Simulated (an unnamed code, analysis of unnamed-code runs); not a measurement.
# A hop of F in BaSnF6 (R-3), charge 0, part 2 of 2

Aim: the barrier of one jump in BaSnF6 (R-3) at charge 0: F_i by the interstitialcy path. The model is a cell of 64 host atoms with 1 F put in; F is the atom that moves.

unnamed code; plane-wave PAW DFT, PBEsol; nudged elastic band between two relaxed defect structures.

So far, barrier forward (eV): step 4 (nudged elastic band, charge 0, PBEsol) 0.239; step 6 (barrier from single points, PBEsol, denser k-mesh) 0.239.

**7. Single point at the start point, LDA**

Three single points with LDA show how much the barrier depends on that choice; lattice and path are kept. The start is shown; top and end are run alike.

This step: plane-wave PAW DFT, LDA; single point of a defect supercell on a structure of the PBEsol path.

q0_M1.start.lda/input.yaml reads:

```yaml
crystal:
  lattice:
    - [7.42103037, 4.28453385, 4.90544117]
    - [-7.42103037, 4.28453385, 4.90544117]
    - [0.0, -8.5690678, 4.90544108]
  atoms:
    - { symbol: Ba, position: [0.00187863, -0.00395063, -0.00028483] }
    - { symbol: Sn, position: [0.243612, 0.24756426, 0.24972257] }
[... 1 atom line left out ...]
    - { symbol: F, position: [0.26871957, 0.10502032, 0.09171764] }
    - { symbol: F, position: [0.41640514, 0.2283739, 0.36474821] }
[... 1 atom line left out ...]
    - { symbol: F, position: [0.33315716, 0.46342602, 0.2779116] }
    - { symbol: F, position: [0.08346846, 0.28287071, 0.12587191] }
[... 1 atom line left out ...]
    - { symbol: Sn, position: [0.24693475, 0.24818863, 0.74672198] }
    - { symbol: F, position: [0.13292414, 0.07997281, 0.78253515] }
[... 1 atom line left out ...]
    - { symbol: F, position: [0.40998345, 0.21644137, 0.87229478] }
    - { symbol: F, position: [0.20144825, 0.37247373, 0.90119269] }
[... 18 atom lines left out ...]
    - { symbol: Ba, position: [0.49818785, 0.0003884, -0.00116118] }
[... 6 atom lines left out ...]
    - { symbol: F, position: [0.59919654, 0.28126104, 0.11571886] }
[... 24 atom lines left out ...]
    - { symbol: F, position: [0.3670329, 0.34152871, 0.11874907] }
basis:
  ecutwfc: 420
  xc_grid: 2
hamiltonian:
  xc: lda
kpoints:
  mp_grid: { grid: [1, 1, 1], shift: [0.25, 0.25, 0.25] }
magnetization:
  spin_polarized: true
  initial_magnetization: 1
  spin_locking: { lock_magnetization: hard }
scf:
  occupations: { method: fixed }
  max_iter: 120
output:
  forces: true
  eigenvalues: true
checkpoint:
  write: "../q0_M1.start.lda.run"
  compress: false
  write_wavefunctions: false
  write_every: 100000
```

Launch:

```sh
$ dft run input.yaml --threads 32 --pin off --max-ram 84787MiB --backend cuda --events-out ev --progress --plain --runs-dir out --max-vram 78GiB
```

Elapsed: 1.4 s, on 1 × NVIDIA GB200 with 32 threads of Arm Neoverse V2, shared host; peak memory 1.4 GiB.

Read from the output:

- free energy: -132227.0851 eV
- total moment: 1 μB
- integral of the absolute spin density: 1.102 μB
- spin contamination: 0.001856

**8. Barrier from single points, LDA**

Analysis of the runs above: barrier from LDA single points on the PBEsol path.

It gives:

| Quantity | Value |
| --- | --- |
| barrier forward | 0.2209 eV |
| barrier backward | 0.2237 eV |
| end less start | -0.002834 eV |

This gives 0.221 eV against the band's 0.239 eV.

**9. Single point at the top of the path, PBEsol**

A single point at the top of the band gives the levels near the gap and the populations there.

This step: plane-wave PAW DFT, PBEsol; single point of a defect supercell on a structure of the PBEsol path.

q0_M1.top.probe/input.yaml reads:

```yaml
crystal:
  lattice:
    - [7.42103037, 4.28453385, 4.90544117]
    - [-7.42103037, 4.28453385, 4.90544117]
    - [0.0, -8.5690678, 4.90544108]
  atoms:
    - { symbol: Ba, position: [-0.02147563, 0.00309974, -0.01939125] }
    - { symbol: Sn, position: [0.2503687, 0.2562245, 0.25998089] }
[... 1 atom line left out ...]
    - { symbol: F, position: [0.19786522, -0.01628561, 0.13401685] }
    - { symbol: F, position: [0.41871446, 0.22324218, 0.37552451] }
[... 1 atom line left out ...]
    - { symbol: F, position: [0.36712671, 0.41787246, 0.21353852] }
    - { symbol: F, position: [0.08730861, 0.26973126, 0.12657292] }
[... 1 atom line left out ...]
    - { symbol: Sn, position: [0.25204699, 0.25121911, 0.74932761] }
    - { symbol: F, position: [0.12733012, 0.08801002, 0.78286824] }
[... 1 atom line left out ...]
    - { symbol: F, position: [0.41488942, 0.21488548, 0.87189385] }
    - { symbol: F, position: [0.21586798, 0.37055217, 0.91451812] }
[... 18 atom lines left out ...]
    - { symbol: Ba, position: [0.50224848, -0.00559504, -0.00401984] }
[... 6 atom lines left out ...]
    - { symbol: F, position: [0.58668553, 0.29230385, 0.12689478] }
[... 24 atom lines left out ...]
    - { symbol: F, position: [0.31569836, 0.15087484, 0.09596908] }
basis:
  ecutwfc: 420
  xc_grid: 2
hamiltonian:
  xc: pbesol
kpoints:
  mp_grid: { grid: [1, 1, 1], shift: [0.25, 0.25, 0.25] }
magnetization:
  spin_polarized: true
  initial_magnetization: 1
  spin_locking: { lock_magnetization: hard }
scf:
  occupations: { method: fixed }
  max_iter: 120
output:
  forces: true
  eigenvalues: true
  eigenstates: { localisation: true }
  populations: true
  write_density: true
  write_potential: true
  volumetric_format: npy
  elf: true
checkpoint:
  write: "../q0_M1.top.probe.run"
  compress: false
  write_wavefunctions: false
  write_every: 100000
```

Elapsed: 2.4 s, on 1 × NVIDIA GB200 with 32 threads; peak memory 1.5 GiB.

Numbers from this step:

| Property | Result |
| --- | --- |
| free energy | -133780.0875 eV |
| total moment | 1 μB |
| integral of the absolute spin density | 1.111 μB |
| spin contamination | 0.002375 |

From eigenstates.tsv, first k-point; energies on the run's zero. The participation number counts the atoms that a state is spread over, of 65; bands count from 0.

```csv
spin,band,energy (eV),occupation,participation,largest share on,share
down,261,3.268,1.00,24.6,F51,0.07
down,262,3.292,1.00,19.0,F21,0.13
down,263,3.346,1.00,21.0,F37,0.13
down,264,3.385,1.00,18.0,F12,0.13
down,265,3.587,1.00,4.8,F23,0.36
down,266,3.754,1.00,3.5,F4,0.43
down,267,4.818,0.00,2.6,F4,0.54
down,268,9.163,0.00,47.5,Sn2,0.05
down,269,9.513,0.00,23.6,Sn2,0.11
down,270,9.561,0.00,35.7,Sn18,0.08
down,271,9.635,0.00,27.4,Sn34,0.10
up,262,3.282,1.00,23.5,F28,0.11
up,263,3.303,1.00,27.4,F37,0.09
up,264,3.375,1.00,13.9,F12,0.17
up,265,3.432,1.00,6.8,F4,0.24
up,266,3.499,1.00,6.9,F23,0.31
up,267,3.557,1.00,4.9,F3,0.37
up,268,9.154,0.00,46.6,Sn2,0.06
up,269,9.498,0.00,22.3,Sn2,0.13
up,270,9.547,0.00,29.4,Sn18,0.12
up,271,9.632,0.00,29.1,Sn34,0.09
up,272,9.658,0.00,24.1,Sn58,0.13
```

Under PBEsol at one point at (¼, ¼, ¼), the highest filled state is spin down, spread over 3 of 65 atoms, and the lowest empty one, 1.06 eV above it, is spin down, spread over 3 of 65 atoms.

The largest moments in the atoms' spheres: F4 0.55, F65 0.27, F24 0.14, F7 0.01, F19 0.01, F13 0.01 μB.

**10. Outcome**

| Quantity | Value |
| --- | --- |
| barrier forward | 0.24 eV (in doubt, see below) |
| barrier backward | 0.24 eV |
| end less start | 0.00 eV |
| hop length | 2.12 Å |
| band iterations, as the log counts them | 11 |
| barrier from single points, PBEsol, denser k-mesh | 0.24 eV (in doubt, see below) |
| barrier from single points, LDA | 0.22 eV (in doubt, see below) |

The top of the band lies 0.24 eV above the start and 0.24 eV above the end. The path has 2 maxima, and only the highest was climbed; it lies 0.18 eV above the dip at image 3. With an assumed prefactor of 1e13 per second it gives one hop a second along this one path at about 90 K; whether such hops link up through the crystal wasn't checked. The move is shared: F4 goes 2.47 Å and F65, whose hop length is listed, 2.12 Å. Across functionals on this path (PBEsol 0.239 and LDA 0.221 eV) the forward values spread by 0.018 eV. The order of the top as a saddle was not checked for all atoms, so a bent path could be lower. What this leaves open: one k-point off the zone centre stands for the whole zone; PBEsol makes the gap too small and tends to spread out bound carriers; spin–orbit coupling, which can matter with heavy atoms, is left out.

[Logs are printed without paths, hosts, clocks, repeated set-up lines and the standing remarks that a program may print on its own settings, such as how far it seeks lower states.]

[Hosts, paths, dates, database ids (printed as entryN), source tags and the programs' standing remarks are cut or masked in the printed files.]
